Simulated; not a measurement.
The system is Mn2Sb, space group P4/nmm.

Symmetry: P4/nmm, No. 129, tetragonal system. The conventional cell has a = 4.078 Å, b = 4.078 Å, c = 6.557 Å, α = 90.00°, β = 90.00°, γ = 90.00°. Nearest to Mn lie 4 Sb at 2.74 Å and 8 Mn at 2.79 to 2.88 Å. Nearest to Mn lie 4 Mn at 2.79 Å and 5 Sb at 2.83 to 2.88 Å. Sb has 9 Mn at 2.74 to 2.88 Å nearest. Farther neighbours are not listed.

```
Mn Sb
1.0
     4.07800    0.00000    0.00000
     0.00000    4.07800    0.00000
     0.00000    0.00000   13.11400
Mn Sb
8 4
Direct
  0.00000 0.00000 0.00000
  0.00000 0.00000 0.50000
  0.50000 0.50000 0.00000
  0.50000 0.50000 0.50000
  0.50000 0.00000 0.14485
  0.50000 0.00000 0.64485
  0.00000 0.50000 0.35515
  0.00000 0.50000 0.85515
  0.50000 0.00000 0.36035
  0.50000 0.00000 0.86035
  0.00000 0.50000 0.13965
  0.00000 0.50000 0.63965
```

Level of theory: LDA; plane-wave spin-polarised DFT, collinear, default PAW files, self-consistent single point. Run with cutoff 420 eV, 12×12×4 k-mesh, Fermi-Dirac occupations, smearing width 0.1 eV, initial order antiferro q=(0,0,1/2) +-+--++-, supercell matrix ([1, 0, 0], [0, 1, 0], [0, 0, 2]), start orbitals atoms, PAW set soft 2, starting moments 3.5 -3.5 3.5 -3.5 -3.5 3.5 3.5 -3.5 0 0 0 0 μB. Functional: LDA. The cell is a database entry; whether it is the phase that this substance takes at low temperature was not checked, so the results belong to this structure alone.

In doubt: warnings of the run leave room for a lower electronic state, so energies may not be the lowest and differences between runs may mislead.

Question: Give the site moment at this level of theory.

Opposed moments of equal size cancel, so the cell has no net moment. Symmetry leaves 3 kinds of site among the 12 atoms, and equivalent atoms carry values of equal size. Of the site moment by atom, the largest in size is -3.55 μB, on Mn5.

Site moment by atom:

| atom | site moment (μB) |
| --- | --- |
| Mn1 | 2.41 |
| Mn2 | -2.41 |
| Mn3 | 2.41 |
| Mn4 | -2.41 |
| Mn5 | -3.55 |
| Mn6 | 3.55 |
| Mn7 | 3.55 |
| Mn8 | -3.55 |
| Sb9 | 0.04 |
| Sb10 | -0.04 |
| Sb11 | -0.04 |
| Sb12 | 0.04 |

Measured cost: 2.1 min on 4 threads of Arm Neoverse V1, shared host (SCF, LDA, spin-polarised, Mn2Sb, 12 atoms, k-mesh 12×12×4, cutoff 420 eV).

[Logs and program files are shortened in this print: banners, set-up blocks, solver, clock and traceback lines can be left out without a mark of their own.]

[Logs are printed without paths, hosts, clocks, repeated set-up lines and the standing remarks that a program may print on its own settings, such as how far it seeks lower states.]

[Hosts, paths, dates, database ids (printed as entryN), source tags and the programs' standing remarks are cut or masked in the printed files.]

[Where a cell is said to come from a database of computed structures, the database is the Materials Project.]
